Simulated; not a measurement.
## Se_N (+1) in a 72-atom cell of GaN (P6_3mc)

How does the lattice of GaN (P6_3mc) respond to Se_N at charge +1, and which states lie at the filling edge? The model is a cell of 72 host atoms with 1 N taken out and 1 Se put in.

Calculated with an electronic-structure code; plane-wave PAW DFT, r2SCAN; relaxation and single points of a defect supercell at fixed charge in a uniform background.

**1. The structure**

The cell holds 72 atoms: 36 Ga, 35 N and 1 Se. Its edges and angles: a = 9.550 Å, b = 9.550 Å, c = 10.368 Å, α = 90.0°, β = 90.0°, γ = 120.0°. It derives from GaN (space group P6_3mc). Nearest the centre at fractional (0.556, 0.444, 0.438): Se35 at 0.00 Å, Ga26 at 1.95 Å, Ga58 at 1.95 Å, Ga34 at 1.95 Å, Ga33 at 1.95 Å, N28 at 3.18 Å, N32 at 3.18 Å, N60 at 3.18 Å. The cell carries charge +1.

As a file:

```xyz
72
Lattice="9.5498 0.0000 0.0000 -4.7749 8.2704 0.0000 0.0000 0.0000 10.3677" Properties=species:S:1:pos:R:3 pbc="T T T"
Ga    1.5916    0.9189    2.5873
Ga    0.0000    1.8379    5.1792
N     1.5916    0.9189    4.5405
N     0.0000    1.8379    1.9486
Ga    1.5916    0.9189    7.7711
Ga    0.0000    1.8379   10.3630
N     1.5916    0.9189    9.7243
N     0.0000    1.8379    7.1324
Ga    0.0000    3.6757    2.5873
Ga   -1.5916    4.5947    5.1792
N     0.0000    3.6757    4.5405
N    -1.5916    4.5947    1.9486
Ga    0.0000    3.6757    7.7711
Ga   -1.5916    4.5947   10.3630
N     0.0000    3.6757    9.7243
N    -1.5916    4.5947    7.1324
Ga   -1.5916    6.4325    2.5873
Ga   -3.1833    7.3515    5.1792
N    -1.5916    6.4325    4.5405
N    -3.1833    7.3515    1.9486
Ga   -1.5916    6.4325    7.7711
Ga   -3.1833    7.3515   10.3630
N    -1.5916    6.4325    9.7243
N    -3.1833    7.3515    7.1324
Ga    4.7749    0.9189    2.5873
Ga    3.1833    1.8379    5.1792
N     4.7749    0.9189    4.5405
N     3.1833    1.8379    1.9486
Ga    4.7749    0.9189    7.7711
Ga    3.1833    1.8379   10.3630
N     4.7749    0.9189    9.7243
N     3.1833    1.8379    7.1324
Ga    3.1833    3.6757    2.5873
Ga    1.5916    4.5947    5.1792
Se    3.1833    3.6757    4.5405
N     1.5916    4.5947    1.9486
Ga    3.1833    3.6757    7.7711
Ga    1.5916    4.5947   10.3630
N     3.1833    3.6757    9.7243
N     1.5916    4.5947    7.1324
Ga    1.5916    6.4325    2.5873
Ga    0.0000    7.3515    5.1792
N     1.5916    6.4325    4.5405
N     0.0000    7.3515    1.9486
Ga    1.5916    6.4325    7.7711
Ga    0.0000    7.3515   10.3630
N     1.5916    6.4325    9.7243
N     0.0000    7.3515    7.1324
Ga    7.9582    0.9189    2.5873
Ga    6.3665    1.8379    5.1792
N     7.9582    0.9189    4.5405
N     6.3665    1.8379    1.9486
Ga    7.9582    0.9189    7.7711
Ga    6.3665    1.8379   10.3630
N     7.9582    0.9189    9.7243
N     6.3665    1.8379    7.1324
Ga    6.3665    3.6757    2.5873
Ga    4.7749    4.5947    5.1792
N     6.3665    3.6757    4.5405
N     4.7749    4.5947    1.9486
Ga    6.3665    3.6757    7.7711
Ga    4.7749    4.5947   10.3630
N     6.3665    3.6757    9.7243
N     4.7749    4.5947    7.1324
Ga    4.7749    6.4325    2.5873
Ga    3.1833    7.3515    5.1792
N     4.7749    6.4325    4.5405
N     3.1833    7.3515    1.9486
Ga    4.7749    6.4325    7.7711
Ga    3.1833    7.3515   10.3630
N     4.7749    6.4325    9.7243
N     3.1833    7.3515    7.1324
```

Known beforehand: the electronic dielectric constant, (5.83, 5.83, 6.02), and the static one, (10.10, 10.10, 11.19), computed on the host (DFPT, PBEsol, on the r2SCAN cell), and a cell off the functional's own equilibrium shifts the ionic part.

The cell's shortest repeat is 9.5 Å.

**2. Relaxing the atoms, r2SCAN**

Random displacements of about 0.05 Å break the site symmetry at the start, so that the relaxation can reach a distorted minimum if there is one. Forces are taken at one point at (¼, ¼, ¼). The cell holds 1 electron fewer than the neutral one, with a uniform background that keeps it neutral on the whole.

File qp1.relax/input.yaml:

```yaml
crystal:
  lattice:
    - [3.18327254, 0.0, 0.0]
    - [-1.59163627, 2.75679489, 0.0]
    - [0.0, 0.0, 5.18383161]
  atoms:
    - { symbol: Ga, position: [0.66666667, 0.33333333, 0.49910624] }
    - { symbol: Ga, position: [0.33333333, 0.66666667, 0.99910624] }
    - { symbol: "N", position: [0.66666667, 0.33333333, 0.87589376] }
    - { symbol: "N", position: [0.33333333, 0.66666667, 0.37589376] }
  supercell: [3, 3, 2]
  defects: [{ substitution: { at: 34, symbol: Se } }]
total_charge: 1
basis:
  ecutwfc: 500
  xc_grid: 2
hamiltonian:
  xc: r2scan
  pseudopotentials: { kind: paw, paw: { folder: soft_1 } }
kpoints:
  mp_grid: { grid: [1, 1, 1], shift: [0.25, 0.25, 0.25] }
scf:
  occupations: { method: fixed }
  max_iter: 100
output:
  forces: true
  charged_corrections: { epsilon: [5.83, 5.83, 6.02], static_epsilon: [10.1, 10.1, 11.19] }
relax:
  f_tol: 0.02
  max_steps: 80
  random_displacement: { amplitude: 0.05, seed: 8573 }
checkpoint:
  write: "../qp1.relax.run"
  compress: false
  write_wavefunctions: true
  write_every: 100000
```

On the command line:

```sh
> dft run input.yaml --threads 8 --pin off --max-ram 15073MiB --backend cpu --events-out ev --progress --plain --runs-dir out
```

Numbers of over 12 decimals in the logs are rounded to 6 here.

What it wrote:

```text
[... repeated set-up lines and file paths are left out, and long positions are rounded to six places ...]
Engine: dft, aarch64-unknown-linux-gnu
Pseudopotentials: kind: paw
Pseudopotential: Ga, paw, valence charge 13, recommended cutoff 500 eV (meta_gga), soft_1/Ga.paw
Pseudopotential: N, paw, valence charge 5, recommended cutoff 500 eV (meta_gga), soft_1/N.paw
Pseudopotential: Se, paw, valence charge 16, recommended cutoff 500 eV (meta_gga), soft_1/Se.paw
Functional definition: r2SCAN
  parameter k0 = 0.174
  parameter k1 = 0.065
  parameter a1 = 4.9479
  exchange = r2scan_x(k0 = k0, k1 = k1, a1 = a1)
  correlation = r2scan_c
Crystal: 72 atoms, lattice volume = 818.845 Å³
Basis set: ecut = 500 eV, 20899 PW (Γ), exchange–correlation on 144×144×160 points (8 copies of the dense FFT grid, shifted against one another)
Bands: 401, of which v1, the nominal top of the filled ones, is band 329 counted from 1 (328 counted from 0)
Symmetry: 1 space group operations
k-points: 1
Non-local potential: Ga, projectors of the file, l = 0: 2, l = 1: 2, l = 2: 3, l = 3: 1
Non-local potential: N, projectors of the file, l = 0: 2, l = 1: 2, l = 2: 1
Non-local potential: Se, projectors of the file, l = 0: 2, l = 1: 2, l = 2: 3, l = 3: 1
PAW form: soft (Blöchl's): semilocal exchange-correlation on the pseudo side does not see the compensation charge
PAW frozen core: Ga, regenerated for the run's functional (the file was generated under x = pbe(κ = 0.804, μ = 0.219515), c = pbe(β = 0.066725))
PAW frozen core: N, regenerated for the run's functional (the file was generated under x = pbe(κ = 0.804, μ = 0.219515), c = pbe(β = 0.066725))
PAW frozen core: Se, regenerated for the run's functional (the file was generated under x = pbe(κ = 0.804, μ = 0.219515), c = pbe(β = 0.066725))
PAW one-centre angular grid: Ga, 590 points (default); XC on 160 Gauss nodes
PAW one-centre angular grid: N, 302 points (default); XC on 160 Gauss nodes
PAW one-centre angular grid: Se, 590 points (default); XC on 160 Gauss nodes
Initial density: superposition of atomic densities (chi_scale 0.1, normalization cell, long waves kept (reshape's long-wave potential 0.05 eV rms))
Initial wavefunctions: pseudopotential atomic-orbital guess
Functional: x = r2scan, c = r2scan; τ floored in thin density (d = 2e-4 eV/Å³)
SCF iter   1: F=—  HF=-155464.256173 eV  |F-HF|=—  |Δ(HF+E_count)|=         —  Δρ=1.20e-1  dr2=9.29e1  dr2_τ=1.01e1  ethr=3.10e-3  ⟨swp⟩=4.0  Hψ=1072  notcnv=0  defer=68
preconditioner: auto → Resta (q_TF=auto, 2.631 Å⁻¹)  ε∞=4.3  [insulator: Δε(μ)=4.571 eV  Ē_g=18.055 eV  n_scr=236 (ndim 8)  ℏωp=33.0 eV  f_vac=0.000  ε∞_Penn≈4.3]
SCF iter   2: F=—  HF=-155444.108057 eV  |F-HF|=—  |Δ(HF+E_count)|=    2.01e1  Δρ=5.28e-2  dr2=1.28e1  dr2_τ=1.36e0  ethr=3.10e-3  ⟨swp⟩=3.0  Hψ=774  notcnv=0  defer=69
SCF iter   3: F=—  HF=-155445.024076 eV  |F-HF|=—  |Δ(HF+E_count)|=   9.16e-1  Δρ=1.82e-2  dr2=2.10e0  dr2_τ=1.40e-1  ethr=1.95e-3  ⟨swp⟩=2.0  Hψ=448  notcnv=0  defer=65
SCF iter   4: F=—  HF=-155444.885227 eV  |F-HF|=—  |Δ(HF+E_count)|=   1.39e-1  Δρ=3.94e-3  dr2=8.08e-2  dr2_τ=3.94e-3  ethr=3.19e-4  ⟨swp⟩=4.0  Hψ=670  notcnv=0  defer=68
SCF iter   5: F=—  HF=-155444.940570 eV  |F-HF|=—  |Δ(HF+E_count)|=   5.53e-2  Δρ=1.68e-3  dr2=2.04e-2  dr2_τ=1.89e-3  ethr=1.23e-5  ⟨swp⟩=3.0  Hψ=670  notcnv=0  defer=70
SCF iter   6: F=—  HF=-155444.928915 eV  |F-HF|=—  |Δ(HF+E_count)|=   1.17e-2  Δρ=3.61e-4  dr2=1.18e-3  dr2_τ=3.84e-5  ethr=3.10e-6  ⟨swp⟩=2.0  Hψ=669  notcnv=0  defer=70
SCF iter   7: F=—  HF=-155444.929819 eV  |F-HF|=—  |Δ(HF+E_count)|=   9.04e-4  Δρ=1.35e-4  dr2=1.27e-4  dr2_τ=1.22e-5  ethr=1.79e-7  ⟨swp⟩=2.0  Hψ=732  notcnv=0  defer=70
SCF iter   8: F=—  HF=-155444.929854 eV  |F-HF|=—  |Δ(HF+E_count)|=   3.50e-5  Δρ=6.10e-5  dr2=3.04e-5  dr2_τ=1.75e-6  ethr=1.93e-8  ⟨swp⟩=2.0  Hψ=667  notcnv=0  defer=70
SCF iter   9: F=-155444.929854 eV  HF=-155444.929856 eV  |F-HF|=2.48e-6  |Δ(HF+E_count)|=   2.28e-6  Δρ=1.95e-5  dr2=3.21e-6  dr2_τ=2.07e-7  ethr=1.52e-9  ⟨swp⟩=4.0  Hψ=1310  notcnv=0
SCF 1 converged in 9 iterations: F = -155444.929854 eV  dr2 = 3.21e-6
  greatest PAW one-centre occupation: 1.000 electrons in one spin orbital (limit 2), on the Se atom at site 34 (counted from 0), in its partial waves of l = 2
relax step   1: F+E_penalty+E_count = -155444.92985367 eV  Δ(F+E_penalty+E_count) = +0.000e0 eV  max|allowed force component| = 1.439e1 eV/Å  Δτ_max = 0.0000 Å  (9 SCF iters, dr2 threshold 1.00e-5 eV, accepted)
[... the SCF cycles and remarks between the steps are left out from here to the last step ...]
relax step   2: F+E_penalty+E_count = -155451.66335985 eV  Δ(F+E_penalty+E_count) = -6.734e0 eV  max|allowed force component| = 4.702e0 eV/Å  Δτ_max = 0.1949 Å  (6 SCF iters, dr2 threshold 1.00e-4 eV, accepted)
relax step   3: F+E_penalty+E_count = -155453.92222287 eV  Δ(F+E_penalty+E_count) = -2.259e0 eV  max|allowed force component| = 6.776e-1 eV/Å  Δτ_max = 0.2000 Å  (7 SCF iters, dr2 threshold 1.00e-4 eV, accepted)
relax step   4: F+E_penalty+E_count = -155453.97689055 eV  Δ(F+E_penalty+E_count) = -5.467e-2 eV  max|allowed force component| = 9.425e-2 eV/Å  Δτ_max = 0.0422 Å  (5 SCF iters, dr2 threshold 2.87e-5 eV, accepted)
relax step   5: F+E_penalty+E_count = -155453.97805169 eV  Δ(F+E_penalty+E_count) = -1.161e-3 eV  max|allowed force component| = 2.750e-2 eV/Å  Δτ_max = 0.0088 Å  (6 SCF iters, dr2 threshold 5.55e-7 eV, accepted)
SCF iter   1: F=—  HF=-155453.976304 eV  |F-HF|=—  |Δ(HF+E_count)|=         —  Δρ=8.58e-4  dr2=2.01e-3  dr2_τ=6.93e-3  ethr=3.47e-6  ⟨swp⟩=4.0  Hψ=907  notcnv=0  defer=70
SCF iter   2: F=—  HF=-155453.977744 eV  |F-HF|=—  |Δ(HF+E_count)|=   1.44e-3  Δρ=4.52e-4  dr2=5.72e-4  dr2_τ=8.10e-6  ethr=3.06e-7  ⟨swp⟩=2.0  Hψ=765  notcnv=0  defer=70
SCF iter   3: F=—  HF=-155453.977760 eV  |F-HF|=—  |Δ(HF+E_count)|=   1.52e-5  Δρ=5.31e-5  dr2=1.88e-5  dr2_τ=2.09e-6  ethr=8.69e-8  ⟨swp⟩=2.0  Hψ=652  notcnv=0  defer=66
SCF iter   4: F=—  HF=-155453.978300 eV  |F-HF|=—  |Δ(HF+E_count)|=   5.40e-4  Δρ=2.57e-5  dr2=4.36e-6  dr2_τ=4.89e-7  ethr=2.86e-9  ⟨swp⟩=2.0  Hψ=664  notcnv=0  defer=66
SCF iter   5: F=—  HF=-155453.978300 eV  |F-HF|=—  |Δ(HF+E_count)|=   3.37e-7  Δρ=8.86e-6  dr2=5.54e-7  dr2_τ=3.12e-8  ethr=6.62e-10  ⟨swp⟩=2.0  Hψ=664  notcnv=0  defer=66
SCF iter   6: F=-155453.978300 eV  HF=-155453.978300 eV  |F-HF|=1.39e-8  |Δ(HF+E_count)|=   7.72e-8  Δρ=2.60e-6  dr2=3.93e-8  dr2_τ=3.85e-9  ethr=1.52e-11  ⟨swp⟩=5.0  Hψ=1333  notcnv=0
SCF 6 converged in 6 iterations: F = -155453.978300 eV  dr2 = 3.93e-8
relax step   6: F+E_penalty+E_count = -155453.97829965 eV  Δ(F+E_penalty+E_count) = -2.480e-4 eV  max|allowed force component| = 1.956e-2 eV/Å  Δτ_max = 0.0051 Å  (6 SCF iters, accepted)
NSCF: frozen V_eff on 1 k-points
the band table was solved once a step of the walk had ended and its energy, with any forces and stress, was formed, with the checks that follow a solve (1532 applications of the Hamiltonian). They found nothing against the state; [...]
iter 1 solved again at ethr=6.00e-12 eV; its pass at ethr=3.10e-3 eV (dr2=3.95e-8 eV) is discarded
SCF iter   1: F=—  HF=-155453.978300 eV  |F-HF|=—  |Δ(HF+E_count)|=         —  Δρ=2.60e-6  dr2=3.93e-8  dr2_τ=3.85e-9  ethr=6.00e-12  ⟨swp⟩=1.0  Hψ=1116  notcnv=0
SCF iter   2: F=-155453.978300 eV  HF=-155453.978300 eV  |F-HF|=1.20e-8  |Δ(HF+E_count)|=   7.07e-9  Δρ=1.35e-6  dr2=1.00e-8  dr2_τ=6.01e-10  ethr=5.98e-12  ⟨swp⟩=4.0  Hψ=1083  notcnv=0
SCF 7 converged in 2 iterations: F = -155453.978300 eV  dr2 = 1.00e-8
NSCF: frozen V_eff on 1 k-points
the band table was solved once a step of the walk had ended and its energy, with any forces and stress, was formed, with the checks that follow a solve (1119 applications of the Hamiltonian). They found nothing against the state; [...]
SCF converged after 2 iterations
Free energy (F): -155453.978300 eV
Harris-Foulkes:  -155453.978300 eV  (|F-HF|=1.20e-8)
Internal energy: -155453.978300 eV  (E = F + TS)
E sigma→0 (E₀):  -155453.978300 eV
Fermi energy:    9.417658 eV
--- Per-component energies (eV) ---
  E_band       = -776.920092
  E_kinetic    = 8649.134753
  E_local      = -52871.697754  (includes V_loc(G=0)·N_el)
  E_nonlocal   = -2300.949431
  E_hartree    = 33488.155820
  E_xc         = -4194.230598
  E_vxc        = -5056.198060  (∫ρ·V_xc dr)
  E_paw        = -79099.245753  (= ΣΔE_a)
  E_vpaw       = -16447.873873  (= ΣTr[D̂ρ^β])
  E_aug_tail   = 0.000944  (compensation charges beyond the density's cutoff)
  E_vtau       = 274.351748  (kinetic-family band-sum trace: ∫τ·v_τ [+ j·A + Jᵃ·Aᵃ] dr)
  E_ewald      = -59098.836400
  E_core_change = -26.309880  (= ΣΔE_core)
  E_smearing   = -0.000000  (= −TS)
  E_closure    = 0.000000  (closes the sum)
  E_deformation_potential = 18.352694  (in the stress; not in F)
  Σ components = -155453.978300   (vs F -155453.978300, Δ=0.00e0)
--- Forces (eV/Å), atoms counted from 1 ---
  atom   1  Ga     0.00132526     0.00406975    -0.00301191
  atom   2  Ga    -0.00171357     0.00098397     0.00664596
  [... 23 atoms left out ...]
  atom  26  Ga     0.00373702     0.00773257     0.00419519
  [... 1 atom left out ...]
  atom  28  N     -0.00151292    -0.00633593    -0.00181254
  [... 3 atoms left out ...]
  atom  32  N     -0.00170282    -0.00575245    -0.00080158
  atom  33  Ga     0.00042526    -0.00134598     0.00366873
  atom  34  Ga     0.00660902    -0.00401296     0.00455662
  atom  35  Se    -0.00125912    -0.00097132    -0.00420150
  atom  36  N     -0.01143500     0.00338019    -0.00182799
  [... 21 atoms left out ...]
  atom  58  Ga    -0.00524779    -0.00454004     0.00677934
  [... 1 atom left out ...]
  atom  60  N     -0.00956927    -0.00175583     0.00366632
  [... 3 atoms left out ...]
  atom  64  N     -0.00437892     0.00159182    -0.00314635
  [... 8 atoms left out ...]
  max |Σ_I F_I| component: 7.47e-3 eV/Å
--- Charged-cell corrections in eV (Makov–Payne, q = +1.000 e, ε = [10.100, 10.100, 11.190]) ---
  F (periodic)     = -155453.978300  (uncorrected; the corrections below are reported, never added to it)
  E_corr1          = +0.209877  (monopole, q²α_M/2ε̄L, of the cell on which ε is isotropic)
  F Makov-Payne    = -155453.768423  (F + E_corr1; no measured alignment; for a localised charge, not one spread in a band: unchecked)
  no potential alignment in this run, which stands beside a crystal: run the host's input off dft write-host-input, and read the two finished runs by dft place-levels (neither reads a slab, a wire or a sheet, whose cell leaves a vacuum)
--- Band table (eV) ---
  k-point 0: bands = ["-37.9594", "-37.9581", "-37.9512", "-37.9465", [... 393 left out ...] "18.8697", "18.8857", "19.0132", "19.0848"]
--- Relaxed structure (6 steps of the walk, 6 accepted, 0 SCFs on fresh bases) ---
  F+E_penalty+E_count = -155453.97829965 eV   max|allowed force component| = 1.956e-2 eV/Å
  atoms:
    - { symbol: Ga, position: [0.223046, 0.110163, 0.247943] }
    - { symbol: Ga, position: [0.110553, 0.221545, 0.499939] }
    [... 23 atoms left out ...]
    - { symbol: Ga, position: [0.426044, 0.184843, 0.511753] }
    [... 1 atom left out ...]
    - { symbol: N, position: [0.442266, 0.215812, 0.179878] }
    [... 3 atoms left out ...]
    - { symbol: N, position: [0.442759, 0.216799, 0.694253] }
    - { symbol: Ga, position: [0.556566, 0.443665, 0.208129] }
    - { symbol: Ga, position: [0.426187, 0.573498, 0.511734] }
    - { symbol: Se, position: [0.555874, 0.443930, 0.432713] }
    - { symbol: N, position: [0.442589, 0.557486, 0.180061] }
    [... 21 atoms left out ...]
    - { symbol: Ga, position: [0.814959, 0.573992, 0.511751] }
    [... 1 atom left out ...]
    - { symbol: N, position: [0.784407, 0.557870, 0.179798] }
    [... 3 atoms left out ...]
    - { symbol: N, position: [0.783272, 0.557334, 0.694283] }
    [... 8 atoms left out ...]
```

Wall time 99 s (8 threads of Arm Neoverse V2, shared host); peak memory 2.9 GiB.

The steps of the relaxation:

| step | energy less that of the first step (eV) | largest force component (eV/Å) |
| --- | --- | --- |
| 1 | 0.0000 | 14.3891 |
| 2 | -6.7335 | 4.7016 |
| 3 | -8.9924 | 0.6776 |
| 4 | -9.0470 | 0.0943 |
| 5 | -9.0482 | 0.0275 |
| 6 | -9.0484 | 0.0196 |

The atoms that moved most (Å, from the sites as typed, ahead of the random displacement, the mean shift of all atoms taken out):

| atom | dx | dy | dz | length |
| --- | --- | --- | --- | --- |
| Ga33 | 0.007 | -0.002 | -0.426 | 0.426 |
| Ga34 | -0.267 | 0.153 | 0.130 | 0.334 |
| Ga26 | -0.004 | -0.305 | 0.130 | 0.331 |
| Ga58 | 0.260 | 0.157 | 0.130 | 0.331 |
| N60 | 0.045 | 0.024 | -0.081 | 0.096 |
| N28 | 0.003 | -0.049 | -0.080 | 0.094 |
| N36 | -0.034 | 0.020 | -0.078 | 0.087 |
| Ga38 | -0.039 | 0.022 | -0.071 | 0.084 |

The largest force component ends at 0.0196 eV/Å, within the tolerance of 0.02 eV/Å. The energy fell by 9.05 eV, counted from the randomly displaced start.

Neighbours of Se35 at the end:

| atom | distance (Å) |
| --- | --- |
| Ga58 | 2.294 |
| Ga26 | 2.294 |
| Ga34 | 2.295 |
| Ga33 | 2.328 |
| N59 | 3.219 |
| N36 | 3.222 |
| N27 | 3.222 |
| N3 | 3.222 |
| N67 | 3.224 |
| N43 | 3.225 |
| N11 | 3.227 |
| N28 | 3.230 |
| N60 | 3.232 |
| Ga37 | 3.268 |

[end of part 1 of 2]

[Logs are printed without paths, hosts, clocks, repeated set-up lines and the standing remarks that a program may print on its own settings, such as how far it seeks lower states.]

[Hosts, paths, dates, database ids (printed as entryN), source tags and the programs' standing remarks are cut or masked in the printed files.]

[A defect's name tells the site on which it was built; relaxed atoms can leave that site.]

[For some hosts the program warned that the k-mesh of the response run may be too coarse for force constants and the static dielectric constant; such warnings are not shown here.]
